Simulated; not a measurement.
# GaAs (F-43m): G0W0 on DFT+U starts

How do the start's gap and the G0W0 gap of GaAs (F-43m) follow the U on Ga d?

Program: an electronic-structure code. Level of theory: G0W0 on a series of starts, plane waves, PAW. Results are calculated unless marked as measured.

**Experimental background.**

- Gap 1.51 eV: band-edge emission energy from PL (direct gap at Gamma); photoluminescence, 633 nm excitation; 77 K; bulk crystal (MBE GaAs matrix around a thin InAs wetting layer on semi-insulating GaAs (100)) (“Photoluminescence of InAs/GaAs quantum dots under direct two-photon excitation”, 2020, pmc:7331710).

- Gap 1.412 ± 0.01 eV: direct gap E0 at Gamma from ellipsometry; variable-angle spectroscopic ellipsometry, parametric critical-point fit; 300 K; bulk crystal (semi-insulating GaAs(001) reference substrate with native oxide) (“Evidence of valence band perturbations in GaAsN/GaAs(001): A combined variable-angle spectroscopic ellipsometry and modulated photoreflectance investigation”, 2008, arxiv:0805.2212).

- Gap 1.42 eV: band-edge photoluminescence emission energy of the GaAs substrate; time-integrated photoluminescence; 300 K; bulk crystal ((001) GaAs substrate beneath GaBiAs epilayers) (“Investigation of the anisotropic electron g factor as a probe of the electronic structure of GaBixAs1-x/GaAs epilayers”, 2014, arxiv:1409.8467).

- Gap 1.418 ± 0.005 eV: direct gap E0 at Gamma from PR; modulated photoreflectance, low-field lineshape fit; 300 K; bulk crystal (semi-insulating GaAs(001) reference substrate) (“Evidence of valence band perturbations in GaAsN/GaAs(001): A combined variable-angle spectroscopic ellipsometry and modulated photoreflectance investigation”, 2008, arxiv:0805.2212).

Most raw output is cut from this account.

### 1. Set-up

The structure is cubic, space group F-43m (No. 216). Conventional cell: a = 5.654 Å, b = 5.654 Å, c = 5.654 Å, α = 90.00°, β = 90.00°, γ = 90.00°. Ga has 4 As at 2.45 Å nearest. As has 4 Ga at 2.45 Å nearest. Farther neighbours are not listed.

The cell and positions come from the Crystallography Open Database and are kept as given unless a step says otherwise.

### 2. Start PBE

G0W0 replaces the xc potential by the self-energy, built once from these orbitals. Only a window of levels is corrected, while the sums run over the empty bands that the input names. This step takes PAW set soft_1 files.

This step: G0W0 on PBE, plane waves, PAW; PAW set soft_1.

Contents of input.yaml:

```yaml
crystal:
  lattice:
    - [0.0, 2.82685, 2.82685]
    - [2.82685, 0.0, 2.82685]
    - [2.82685, 2.82685, 0.0]
  atoms:
    - { symbol: Ga, position: [0.0, 0.0, 0.0] }
    - { symbol: As, position: [0.25, 0.25, 0.25] }
kpoints:
  mp_grid: { grid: [6, 6, 6] }
hamiltonian:
  xc: pbe
  pseudopotentials: { kind: paw, paw: { folder: soft_1 } }
scf:
  occupations: { method: fixed }
gw:
  n_empty_bands: 188
  ecut_chi: 150.0
  qp_bands: [v2, c2]
  qp_kpoints: band_edges
  screening: { model: contour_deformation }
```

Started as:

```bash
dft run input.yaml --threads 3 --pin off --max-ram 92160MiB --backend cuda --events-out ev --progress --plain --runs-dir out --devices 1 --max-vram 13GiB
```

The job ended after 25 s (1 × NVIDIA H100 80GB HBM3 (shared by 6 runs) with 3 threads of AMD EPYC 7R13 (Zen 3), shared host; peak memory 1.2 GiB).

This step gave:

- bands summed: 202
- RPA ε∞ on this mesh (eigenvalues): 50.13, 50.13, 50.13
- plane waves in the screening matrix: 169
- q-points in the mesh: 216
- G0W0 gap on the mesh: 1.235 eV
- k of the valence top: 0, 0, 0
- k of the conduction bottom: 0, 0, 0
- starting gap on the mesh: 0.5160 eV
- Z at the valence top: 0.7491
- Z at the conduction bottom: 0.7607
- least direct G0W0 gap on the computed points: 1.235 eV

The gap on the mesh goes from 0.52 eV to 1.23 eV, a correction of +0.72 eV. Between the two edge states, bare exchange in place of the xc potential would open the gap by 5.55 eV, and correlation takes back 4.83 eV.

### 3. Start PBE+U(Ga-d,1)

A Hubbard term shifts the chosen shell in the start, and with it the screening and the orbitals.

This step: G0W0 on PBE+U, plane waves, PAW; PAW set soft_1.

input.yaml, as its differences from that of step 2:

```diff
@@ -12,2 +12,5 @@
   xc: pbe
+  hubbard:
+    projectors: ortho-atomic
+    sites: [{ species: Ga, l: d, u_eff: 1.0 }]
   pseudopotentials: { kind: paw, paw: { folder: soft_1 } }
```

Wall time 22 s (1 × NVIDIA H100 80GB HBM3 (shared by 6 runs) with 3 threads); peak memory 1.2 GiB.

This step gave:

```
bands summed                                 : 202
RPA ε∞ on this mesh (eigenvalues)            : 49.30, 49.30, 49.30
plane waves in the screening matrix          : 169
q-points in the mesh                         : 216
G0W0 gap on the mesh                         : 1.240 eV
k of the valence top                         : 0, 0, 0
k of the conduction bottom                   : 0, 0, 0
starting gap on the mesh                     : 0.5202 eV
Z at the valence top                         : 0.7492
Z at the conduction bottom                   : 0.7609
least direct G0W0 gap on the computed points : 1.240 eV
```

Against the run with 6×6×6 mesh, 188 empty bands, screening to 150 eV, PAW set soft_1 files on PBE, the gap moves by +0.005 eV.

### 4. Start PBE+U(Ga-d,2)

input.yaml, as its differences from that of step 3:

```diff
@@ -14,3 +14,3 @@
     projectors: ortho-atomic
-    sites: [{ species: Ga, l: d, u_eff: 1.0 }]
+    sites: [{ species: Ga, l: d, u_eff: 2.0 }]
   pseudopotentials: { kind: paw, paw: { folder: soft_1 } }
```

Run time: 15 s. Hardware: 1 × NVIDIA H100 80GB HBM3 (shared by 6 runs) with 3 threads; peak memory 1.2 GiB; 18 s of CPU time.

This step gave:

* bands summed: 202
* RPA ε∞ on this mesh (eigenvalues): 48.53, 48.53, 48.53
* plane waves in the screening matrix: 169
* G0W0 gap on the mesh: 1.244 eV
* k of the valence top: 0, 0, 0
* k of the conduction bottom: 0, 0, 0
* starting gap on the mesh: 0.5242 eV
* least direct G0W0 gap on the computed points: 1.244 eV

Against the run with 6×6×6 mesh, 188 empty bands, screening to 150 eV, PAW set soft_1 files on PBE+U(Ga-d,1), the gap moves by +0.005 eV.

### 5. Start PBE+U(Ga-d,4)

input.yaml, as its differences from that of step 4:

```diff
@@ -14,3 +14,3 @@
     projectors: ortho-atomic
-    sites: [{ species: Ga, l: d, u_eff: 2.0 }]
+    sites: [{ species: Ga, l: d, u_eff: 4.0 }]
   pseudopotentials: { kind: paw, paw: { folder: soft_1 } }
```

Run time: 30 s. Hardware: 1 × NVIDIA H100 80GB HBM3 (shared by 6 runs) with 3 threads; peak memory 1.2 GiB.

Numbers from this step:

```yaml
bands_summed: 202
rpa_eps_infinity_on_this_mesh_eigenvalues: 47.20, 47.20, 47.20
plane_waves_in_the_screening_matrix: 169
g0w0_gap_on_the_mesh: 1.253 eV
k_of_the_valence_top: 0, 0, 0
k_of_the_conduction_bottom: 0, 0, 0
starting_gap_on_the_mesh: 0.5314 eV
least_direct_g0w0_gap_on_the_computed_points: 1.253 eV
```

Against the run with 6×6×6 mesh, 188 empty bands, screening to 150 eV, PAW set soft_1 files on PBE+U(Ga-d,2), the gap moves by +0.008 eV.

### 6. The series

All with 6×6×6 mesh, 188 empty bands, screening to 150 eV, PAW set soft_1 files. Times are wall times on 1 × NVIDIA H100 80GB HBM3 (shared by 6 runs) with 3 threads of AMD EPYC 7R13 (Zen 3), shared host, good to a factor of about two.

```csv
U on Ga d (eV),starting gap (eV),G0W0 gap (eV),shift (eV),mean RPA ε∞,time
0,0.52,1.23,+0.72,50.13,25 s
1,0.52,1.24,+0.72,49.30,22 s
2,0.52,1.24,+0.72,48.53,15 s
4,0.53,1.25,+0.72,47.20,30 s
```

### 7. What came out

```
PBE           : start 0.52 eV, G0W0 1.23 eV
PBE+U(Ga-d,1) : start 0.52 eV, G0W0 1.24 eV
PBE+U(Ga-d,2) : start 0.52 eV, G0W0 1.24 eV
PBE+U(Ga-d,4) : start 0.53 eV, G0W0 1.25 eV
known limits  : not at the basis limit; mesh may overstate the screening; no spin-orbit coupling; coarse k mesh
```

What this shows: From 0 to 4 eV the starting gap changes by +0.02 eV and the G0W0 gap by +0.02 eV, while the mean ε∞ goes from 50.13 to 47.20. The correction stays positive over the whole series, so no start here reproduces itself. Against experiment, by G0W0@PBE: the direct gap of 1.23 eV lies −0.28 eV from the measured 1.51 eV (exciton, 77 K, 2020); the direct gap of 1.23 eV lies −0.18 eV from the measured 1.412 ± 0.01 eV (direct, 300 K, 2008); the direct gap of 1.23 eV lies −0.19 eV from the measured 1.42 eV (exciton, 300 K, 2014); the direct gap of 1.23 eV lies −0.18 eV from the measured 1.418 ± 0.005 eV (direct, 300 K, 2008). An exciton line or allowed optical edge lies below the quasiparticle gap by the binding energy; a forbidden edge can push the onset above it. The fundamental gap at the top of the series is 1.25 eV. These are gaps on a coarse mesh. The calculation has static nuclei and no excitons; a measured gap holds zero-point and thermal motion, which mostly lowers it. Bands and cutoff are finite, so the gap is not at the basis limit. The miss can reach some tenths of an eV and take either sign; the mesh is an error of its own. The 6×6×6 mesh is coarse for this cell (its supercell is 24 Å along the shortest edge). The RPA ε∞ on it, from the PBE start, is 50.13; such meshes misread the long-range screening, most where the gap is narrow. The RPA ε∞ on this mesh reaches over 25; with a narrow direct gap a coarse mesh can overstate it, and the correction is then too small. The many-body steps are scalar-relativistic: spin-orbit coupling is not in them.

[Paths, hosts, dates, memory and timing lines, banners, echoed tables and standing remarks are left out of the program output.]

[Logs are printed without paths, hosts, clocks, repeated set-up lines and the standing remarks that a program may print on its own settings, such as how far it seeks lower states.]

[Runs of the session that timed out or met a known fault of the program may be left out.]

[Cells called generated may have been cut or substituted from an entry of the Crystallography Open Database or the Materials Project.]

[Hosts, paths, dates, database ids (printed as entryN), source tags and the programs' standing remarks are cut or masked in the printed files.]
